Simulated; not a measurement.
# Monolayer MnIn2Se4: surface electronic structure, part 2 of 2

Aim: the bands that angle-resolved photoemission would see on monolayer MnIn2Se4, and the vacuum level. Spin–orbit coupling is left out of the bands unless a step names it.

DFT, LDA, plane-wave PAW, default files, scalar-relativistic.

So far, work function, lower face (eV): step 3 (relaxing the atoms) 4.46.

**4. Layer-resolved bands, DOS and potential (continued)**

The DOS has structure finer than the step of the table below, so its rows give means over 1 eV, whole bins alone (the curve runs from -17.8 to 3.83 eV). Peaks (eV: height): total -15.5: 26.4, -15.1: 26.7, -2.6: 9.17, 0.9: 7.48; Se 4p -6.7: 2.04, -3.4: 5.39, -2.5: 5.83, -1.6: 3.76; Mn 3d -2.7: 2.85, 0.9: 3.62, 1.4: 2.61, 2.0: 1.71; Se 4s -15.8: 1.13, -13.3: 3.59, -12.8: 4.05, -12.4: 3.86; In 5s -13.9: 0.247, -7.2: 1.50, -6.7: 1.75, 0.8: 1.28.

* holds the states left over by the projection beside any projected weight of its own. DOS against E, zero at the Fermi level; means over each step; 7 of 9 lines; values in states/eV/cell:

```csv
E (eV),total,Se 4p,Mn 3d,Se 4s,In 5s,In 5p,Mn 4s
-17,0,0,0,0,0,0,0
-16,6.36,0.0362,1.4e-4,0.401,0.0121,0.0515,5.2e-4
-15,13.7,0.0646,7.0e-4,0.205,0.0137,0.0251,0.00260
-14,2.12,0.0253,0.00284,1.42,0.191,0.271,0.0188
-13,4.48,0.0246,0.0268,3.32,0.0669,0.459,0.102
-12,1.37,0.00393,0.0383,1.24,0.00164,0.00751,0.0560
-11,0,0,0,0,0,0,0
-10,0,0,0,0,0,0,0
-9,0,0,0,0,0,0,0
-8,0.0117,0.00565,1.4e-5,9.0e-5,0.00533,4.9e-4,4.4e-6
-7,2.76,1.33,0.0109,0.102,1.21,0.0718,0.00601
-6,0.843,0.404,0.00647,0.0659,0.339,0.0162,0.00392
-5,2.99,1.93,0.131,0.0816,0.149,0.546,0.117
-4,6.22,3.98,1.08,0.0568,0.0608,0.835,0.146
-3,7.52,4.87,1.79,0.0822,0.0553,0.586,0.0509
-2,5.55,3.69,1.52,0.0562,0.0350,0.150,0.0137
-1,1.88,1.10,0.609,0.0260,0.0406,0.0270,0.0202
0,2.60,1.19,0.609,0.0883,0.423,0.167,0.0210
1,5.29,1.34,2.39,0.113,0.905,0.290,0.0173
2,3.40,0.658,1.35,0.142,0.181,0.806,0.0360
3,3.13,0.565,0.164,0.174,0.0849,1.67,0.109
```

Sums over each group's atoms; a table of it gives point samples, which can step over narrow peaks. DOS of the group against E, zero at the Fermi level; 7 of 16 lines; values in states/eV:

```csv
E (eV),layer 2: Mn 3d,layer 1: Se 4p,layer 3: Se 4p,other layers: Se 4p,middle: Se 4p,layer 1: Se 4s,middle: In 5s
-17,0,0,0,0,0,0,0
-16,1.1e-5,4.5e-6,3.2e-4,0.0113,0.00472,0,0.00179
-15,3.1e-4,2.2e-4,0.0362,6.3e-4,0.0285,2.1e-4,0.00717
-14,0.00253,0.00186,0.00604,0.00959,0.0117,0.0105,0.114
-13,0.0114,0.00371,0.0124,0.00254,0.00601,0.225,0.0177
-12,0.0147,5.4e-4,0.00102,6.8e-6,6.7e-5,0.495,1.7e-4
-11,0,0,0,0,0,0,0
-10,0,0,0,0,0,0,0
-9,0,0,0,0,0,0,0
-8,0,0,0,0,0,0,0
-7,0.00979,0.00562,0.352,0.558,0.568,0.00102,0.606
-6,0.00555,0.00353,0.129,0.144,0.0783,1.4e-4,0.178
-5,0.0871,0.157,0.904,0.407,0.703,0.00971,0.0746
-4,1.05,1.07,0.995,1.22,0.831,0.0106,0.0276
-3,1.73,0.843,0.827,1.65,1.01,0.00598,0.0421
-2,1.49,0.392,1.12,0.273,1.19,0.0365,0.0212
-1,0.583,0.554,0.178,0.0352,0.0670,0.0113,0.0158
0,0.402,0.512,0.237,0.129,0.138,0.00509,0.252
1,3.12,0.210,0.501,0.406,0.378,0.00863,0.565
2,1.56,0.317,0.130,0.0817,0.106,0.0142,0.0665
3,0.0858,0.0619,0.0619,0.115,0.0848,0.0225,0.0163
```

Simulated valence spectra by photon energy, shown to 13 eV, since a deeper line would dwarf them at some energies; the 100 % can be that line's tail at the edge; this run's widths, added to any smearing of the DOS itself: Gaussian 0.1 eV, Lorentzian 0.2 eV plus 0.03 an eV of depth. Intensity against binding energy, zero at the Fermi level; values in % of the maximum within 13 eV:

```csv
binding energy (eV),21.2 eV,60 eV,1486.7 eV,5950 eV
-1,1.47,1.46,1.89,1.18
0,16.1,13.3,15.6,11.0
1,28.1,28.8,24.0,14.2
2,66.1,66.2,60.1,36.5
3,80.6,74.3,77.0,49.8
4,67.9,46.6,67.8,46.6
5,30.5,10.0,36.7,29.3
6,8.05,3.05,14.8,14.8
7,14.3,3.20,28.8,32.0
8,1.76,1.77,5.68,4.57
9,0.729,1.98,5.04,3.32
10,0.449,2.63,6.71,4.37
11,0.314,4.13,11.4,8.36
12,-,10.6,40.4,41.3
```

Maxima picked by a test of local sharpness, so broad peaks and shoulders can be missing; peaks within 0.45 eV of a curve's cut are left out. Valence peaks, by row:

```csv
photon energy (eV),binding energy (eV),height (% of the maximum within 13 eV),main shell,its share (%)
21.2,6.75,16.49,Se 4p,95.85
21.2,3.6,81.5,Se 4p,75.22
21.2,2.55,100,Se 4p,67.7
21.2,1.6,65.24,Se 4p,75.99
21.2,0.25,34.01,Se 4p,74.28
60,15.15,382.4,In 4d,99.84
60,3.65,59.77,Mn 3d,91.72
60,2.6,100,Mn 3d,94.69
60,1.55,50.22,Mn 3d,91.37
60,0.25,27.62,Mn 3d,91.34
1487,15.25,766.1,In 4d,98.7
1487,13.35,102.2,In 4d,50.97
1487,6.75,32.26,Se 4p,53.14
1487,3.5,80.23,Se 4p,77.52
1487,2.55,90.36,Se 4p,74.84
1487,1.6,57.17,Se 4p,79.97
1487,0.25,30.84,Se 4p,72.68
5950,15.3,286.1,In 4d,94.82
5950,12.85,100,Se 4s,82.08
5950,6.75,35.57,In 5s,49.68
5950,3.45,54.7,Se 4p,81.13
5950,2.55,55.39,Se 4p,86.2
5950,0.25,20.66,Se 4p,71.97
```

From the Fermi level. Planar mean, electrostatic potential against z:

```csv
z (Å),"planar mean, electrostatic potential (eV)"
0,4.96
1,4.52
2,4.46
3,4.46
4,4.45
5,4.44
6,4.23
7,0.351
8,-6.15
9,-6.66
10,1.91
11,-1.51
12,-4.39
13,-6.92
14,-2.78
15,2.48
16,-3.65
17,-6.64
18,3.73
19,5.43
20,5.53
21,5.53
22,5.53
23,5.53
24,5.31
```

Shapes are the site's partial DOS without matrix elements, which overweights lines from ligand s bands. Intensity against emission energy less the core level's binding energy, zero at the Fermi level; read off at these points; values in % of the unpolarised maximum:

```csv
emission energy less the core level's binding energy (eV),Se K-beta valence,"Se K-beta valence, E along x","Se K-beta valence, E along y","Se K-beta valence, E along z",Se L3-N1,Mn L-alpha
-17.0,1.82,1.79,1.79,1.88,7.86,0.108
-16.0,2.42,2.38,2.38,2.50,19.0,0.144
-15.0,2.89,2.86,2.86,2.95,29.3,0.209
-14.0,3.14,3.10,3.10,3.21,64.3,0.402
-13.0,3.52,3.48,3.48,3.59,99.8,1.29
-12.0,4.10,4.09,4.09,4.12,58.8,1.51
-11.0,5.16,5.18,5.18,5.12,18.3,0.440
-10.0,7.09,7.15,7.15,6.96,8.24,0.411
-9.0,10.7,10.9,10.9,10.4,4.90,0.516
-8.0,18.2,18.5,18.5,17.7,3.86,0.753
-7.0,30.3,30.7,30.7,29.4,5.28,1.56
-6.0,41.8,42.6,42.6,40.3,5.03,2.65
-5.0,63.3,65.4,65.4,59.1,4.64,10.4
-4.0,89.3,93.4,93.4,81.2,4.08,48.5
-3.3,99.3,101,101,96.3,4.26,62.6
-3.0,99.9,99.5,99.5,101,4.19,79.9
-2.7,98.1,96.1,96.1,102,4.03,98.5
-2.0,84.8,80.5,80.5,93.3,3.28,71.2
-1.0,56.0,50.2,50.2,67.1,2.30,31.9
0.0,33.1,28.3,28.3,41.9,1.99,15.4
1.0,17.9,15.7,15.7,22.2,0.804,2.01
```

Broadened DOS, unweighted empty DOS against E, zero at the Fermi level; read off at these points:

```csv
E (eV),"broadened DOS, unweighted empty DOS (states/eV/cell)"
-0.93,2.2e-5
-0.82,1.5e-4
-0.72,8.4e-4
-0.62,0.00392
-0.53,0.0152
-0.33,0.134
-0.23,0.309
-0.12,0.611
-0.03,1.05
0.07,1.59
0.17,2.16
0.28,2.72
0.38,3.24
0.47,3.77
0.68,4.96
0.78,5.51
0.88,5.84
0.97,5.88
1.07,5.65
1.18,5.28
1.27,4.88
1.38,4.49
1.48,4.10
1.57,3.73
1.77,3.29
1.88,3.30
1.98,3.41
2.08,3.53
2.17,3.60
2.27,3.61
2.38,3.59
2.48,3.54
2.58,3.43
2.77,2.96
2.88,2.70
2.98,2.57
3.08,2.65
3.17,2.92
```

The spectra weight each projected shell by its atomic cross section (Dirac–Hartree–Slater) and angular factor, for unpolarised light with the analyser at 45° from the beam. Broadening, on top of any smearing of the DOS itself: a Gaussian of 0.1 eV and a Lorentzian of 0.2 eV plus 0.03 times the binding energy (full widths), Fermi edge at 300 K. Each atom is damped by exp[−depth/(λ cos θ)], θ = 0° from the normal, λ from the universal curve. Curves are cut 10 eV under the photon energy, above any shell that the free atom's threshold puts out of reach, or at the lower edge of the window: 11.2 eV at 21.2 eV, 17.8 eV at 60 eV, 17.8 eV at 1486.7 eV and 17.8 eV at 5950 eV. A star in tables and legends marks shells that hold the states left over by the projection (0.4 % of the filled ones), a stand-in for orbitals that the files don't project on. Dipole terms alone, which is rough above 3 keV; no background, satellites or final-state effects.

Share of each shell in the spectrum's area (%), by photon energy:

```csv
shell,21.2 eV,60 eV,1486.7 eV,5950 eV
Se 4s,0.0,1.1,8.7,24.5
Se 4p,75.0,1.8,15.3,20.3
Mn 3d,23.5,28.8,2.5,0.4
In 5s,0.0,0.1,1.2,4.1
In 5p,1.4,0.1,0.8,1.9
In 4d,0.0,68.0,71.2,48.3
```

Regions along c: top from 15.3 to 20.9 Å, middle from 10.7 to 13.9 Å, bottom from 3.8 to 9.6 Å.

States with weight above 0.08 nearest the zero at Γ of the zone, within the window kept, -7.3 to 3.9 eV (levels that the program groups as degenerate share a row):

```csv
E (eV),"weight, total","weight, top","weight, middle","weight, bottom",spin
-1.81,2.00,0.64,0.79,0.01,up
-1.27,1.00,0.16,0.20,0.56,up
-0.92,1.00,0.11,0.13,0.72,down
-0.51,1.00,0.16,0.24,0.50,up
-0.10,1.00,0.12,0.55,0.21,down
0.49,1.00,0.51,0.35,0.03,up
0.67,2.00,1.95,0.04,0.00,up
1.02,2.00,1.88,0.09,0.00,down
1.53,1.00,0.10,0.63,0.01,down
1.53,1.00,0.04,0.67,0.02,up
```

The largest force component on a free atom is 0.098 eV/Å. The relaxation held a dispersion term that this run leaves out, so the two needn't agree; the term doesn't enter the levels. At the Fermi level the DOS is 1.69 states/eV a cell, and on the broadened curves Se 4p holds 47 % of the total there.

**5. A slab without images along the normal**

Cutting the Coulomb interaction along the normal removes the images by another route.

Contents of input.yaml:

```yaml
crystal:
  lattice:
    - [4.211968044, 0.0, 0.0]
    - [-2.105984022, 3.647671326, 0.0]
    - [0.0, 0.0, 24.8090597023]
  atoms:
    - { symbol: Se, position: [0.6666666667, 0.3333333333, 0.6806363833] }
    - { symbol: Mn, position: [0.3333333333, 0.6666666667, 0.664786593], spin: 4.0 }
    - { symbol: Se, position: [0.3333333333, 0.6666666667, 0.5657020882] }
    - { symbol: In, position: [0.6666666667, 0.3333333333, 0.5150470926] }
    - { symbol: Se, position: [0.0, 0.0, 0.456593995] }
    - { symbol: In, position: [0.0, 0.0, 0.3544126476] }
    - { symbol: Se, position: [0.6666666667, 0.3333333333, 0.3128084314] }
  periodic: [true, true, false]
magnetization:
  spin_polarized: true
kpoints:
  mp_grid: { grid: [12, 12, 1] }
scf:
  occupations: { method: fermi_dirac, width: 0.05 }
  n_extra_bands: 12
hamiltonian:
  xc: lda
  pseudopotentials: { kind: paw }
output:
  forces: true
  write_potential: true
  volumetric_format: []
  dos:
    projected: true
    de: 0.05
    e_range: [-30, 12]
    method: { smearing: { sigma: 0.15, scheme: gaussian } }
```

Run with:

```console
dft run input.yaml --threads 4 --pin off --max-ram 14336MiB --backend cpu --events-out ev --progress --plain --runs-dir out
```

The job ended after 2.3 min (4 threads of Arm Neoverse V1, shared host; peak memory 1.8 GiB).

This step gave:

```
Fermi energy : -4.993 eV
```

From the Fermi level. Table of planar mean, electrostatic potential by z:

z (Å), planar mean, electrostatic potential (eV) and a bar from the least value:
```
        0       4.45 ###########################
        1       4.45 ###########################
        2       4.45 ###########################
        3       4.45 ###########################
        4       4.45 ###########################
        5       4.44 ###########################
        6       4.23 ###########################
        7       0.35 ##################
        8      -6.17 ##
        9      -6.66 #
       10       1.91 #####################
       11      -1.51 #############
       12      -4.38 ######
       13      -6.92 
       14      -2.77 ##########
       15       2.46 #######################
       16      -3.67 ########
       17      -6.63 #
       18       3.74 ##########################
       19       5.43 ##############################
       20       5.53 ##############################
       21       5.53 ##############################
       22       5.53 ##############################
       23       5.53 ##############################
       24       5.53 ##############################
       25       5.53 ##############################
       26       5.53 ##############################
       27       5.53 ##############################
       28       5.53 ##############################
       29       5.53 ##############################
       30       5.53 ##############################
       31       5.53 ##############################
       32       5.53 ##############################
       33       5.36 ##############################
       34       4.49 ###########################
       35       4.45 ###########################
       36       4.45 ###########################
       37       4.45 ###########################
       38       4.45 ###########################
       39       4.45 ###########################
       40       4.45 ###########################
       41       4.45 ###########################
```

Side by side:

```csv
quantity,this run,base run,difference
"work function, upper face (eV)",5.532,5.5316,4.0e-4
"work function, lower face (eV)",4.4548,4.4553,-5.0e-4
```

The work function move by 0.00 eV at most against the base run, so this change doesn't matter for them.

**6. Another try**

In this try the input is made faulty on purpose, to show what that does.

This step: DFT, LDA, plane-wave PAW, default files, scalar-relativistic; changed: scf.max_iter = 60.

input.yaml: that of step 5 with these lines changed.

```diff
@@ -13,3 +13,2 @@
     - { symbol: Se, position: [0.6666666667, 0.3333333333, 0.3128084314] }
-  periodic: [true, true, false]
 magnetization:
@@ -19,4 +18,4 @@
 scf:
-  occupations: { method: fermi_dirac, width: 0.05 }
   n_extra_bands: 12
+  max_iter: 60
 hamiltonian:
@@ -33 +32,4 @@
     method: { smearing: { sigma: 0.15, scheme: gaussian } }
+efield:
+  axis: 3
+  dipole_correction: true
```

The job ended after 0.03 s (4 threads; peak memory 0.023 GiB).

The run ended with an error.

The program's message: “Error: YAML parse error: `scf.occupations.method` is required: fixed only where the cell keeps a band gap throughout the run, explicit beside scf.occupations.values (under evaluate: without them), els …”

The change that led to it: scf.occupations = null.

**7. Outcome**

| Item | Value |
| --- | --- |
| work function | 5.53 eV (other face 4.46 eV) |

What this shows: The Fermi level of monolayer MnIn2Se4 lies 5.53 eV (other face 4.46 eV) below the vacuum. At 21.2 eV the valence spectrum has its highest listed peaks within 10.8 eV at 0.2 eV (Se 4p), 1.6 eV (Se 4p), 2.5 eV (Se 4p) and 3.6 eV (Se 4p). At 1486.7 eV the valence spectrum has its highest listed peaks within 13 eV at 0.2 eV (Se 4p), 1.6 eV (Se 4p), 2.5 eV (Se 4p), 3.5 eV (Se 4p) and 6.8 eV (Se 4p), and the deeper In 4d line at 15.2 eV is higher still (without the spin–orbit splitting that a measurement shows). The shell named is the one with most of the intensity, cross sections included, not always the one with most states there. In the main run, from 1486.7 eV towards hard X-rays the Se 4s share grows by 16 points, as its cross section falls more slowly with photon energy than those of the shells it gains on. With Coulomb interaction cut along the normal, the work function stays within 0.02 eV. The state is magnetic, reached from one typed start. The structure comes from a computed Materials Project entry, not from a measurement. The in-plane lattice is the parent's, not this functional's own. Semilocal functionals put filled localised shells such as In 4d too near the top of the filled states. Small or evenly spaced maxima in the DOS and spectra can be ripples of the k-mesh. Spin–orbit coupling is left out, which matters for the heavy atoms here.

[Logs are printed without paths, hosts, clocks, repeated set-up lines and the standing remarks that a program may print on its own settings, such as how far it seeks lower states.]

[Hosts, paths, dates, database ids (printed as entryN), source tags and the programs' standing remarks are cut or masked in the printed files.]

[Maps of the electrostatic potential energy from the program leave out the sawtooth potential of an applied field or a dipole correction, so their vacuum need not be flat; work functions include it.]
